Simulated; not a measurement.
Computed results, one entry a study.

**Ca3PbO (Pm-3m): from the cell to its phonons**

Symmetry: Pm-3m, No. 221, cubic system. The conventional cell has a = 4.799 Å, b = 4.799 Å, c = 4.799 Å, α = 90.00°, β = 90.00°, γ = 90.00°. Nearest to Ca lie 2 O at 2.40 Å. Nearest to Pb lie 12 Ca at 3.39 Å. Nearest to O lie 6 Ca at 2.40 Å. Farther neighbours and most contacts between anions are not listed.

```xyz
5
Lattice="4.7991 0.0000 0.0000 0.0000 4.7991 0.0000 0.0000 0.0000 4.7991" Properties=species:S:1:pos:R:3 pbc="T T T"
Ca    0.0000    2.3996    2.3996
Ca    2.3996    0.0000    2.3996
Ca    2.3996    2.3996    0.0000
Pb    0.0000    0.0000    0.0000
O     2.3996    2.3996    2.3996
```

```yaml
method: DFT PBEsol, scalar-relativistic, plane waves, PAW; PAW set soft_1
program: unnamed code
settings_of_one_run: cutoff 420 eV, 8×8×8 k-mesh, 2×2×2 q-mesh, Methfessel-Paxton occupations, smearing width 0.2 eV, PAW set soft 1
cost: 4 runs, 5.7 min in all on 4 threads of Arm Neoverse V1, shared host (the runs of this entry)
notes: With no gap, or one that is small against the smearing, the frequencies hang on the k mesh and the smearing, most of all near Kohn anomalies. Spin-orbit coupling is left out, which can matter for the heavy elements here. The PAW files were made for PBE and serve the other functionals too. These are harmonic frequencies at zero temperature: anharmonic shifts, linewidths and thermal expansion are left out.
space_group_after_relaxation_within_0p01_a: Pm-3m
volume_per_atom: 22.1 Å³
electronic_character: no gap on this mesh
highest_optical_mode_at_the_zone_centre_no_lo_to_term: 283 cm⁻¹
lowest_optical_zone_centre_mode: 103 cm⁻¹
lowest_mode_on_the_q_mesh_acoustic_modes_at_gamma_apart: 66.1 cm⁻¹
highest_frequency_on_the_path_or_at_a_solved_wavevector: 381 cm⁻¹
zero_point_energy_per_atom: 33.7 meV
heat_capacity_at_300_k: 23.1 J/(mol atoms K)
vibrational_entropy_at_300_k: 33.1 J/(mol atoms K)
debye_temperature_second_moment: 376 K
imaginary_modes_on_the_2x2x2_q_mesh: none
```

The structure is a minimum as far as tested: no mode is imaginary at the 4 irreducible wavevectors of the 2×2×2 mesh, and the softest away from the acoustic zeros lies at 66 cm⁻¹. The optical modes at Γ span 103 to 283 cm⁻¹.

[Logs are printed without paths, hosts, clocks, repeated set-up lines and the standing remarks that a program may print on its own settings, such as how far it seeks lower states.]

[Hosts, paths, dates, database ids (printed as entryN), source tags and the programs' standing remarks are cut or masked in the printed files.]
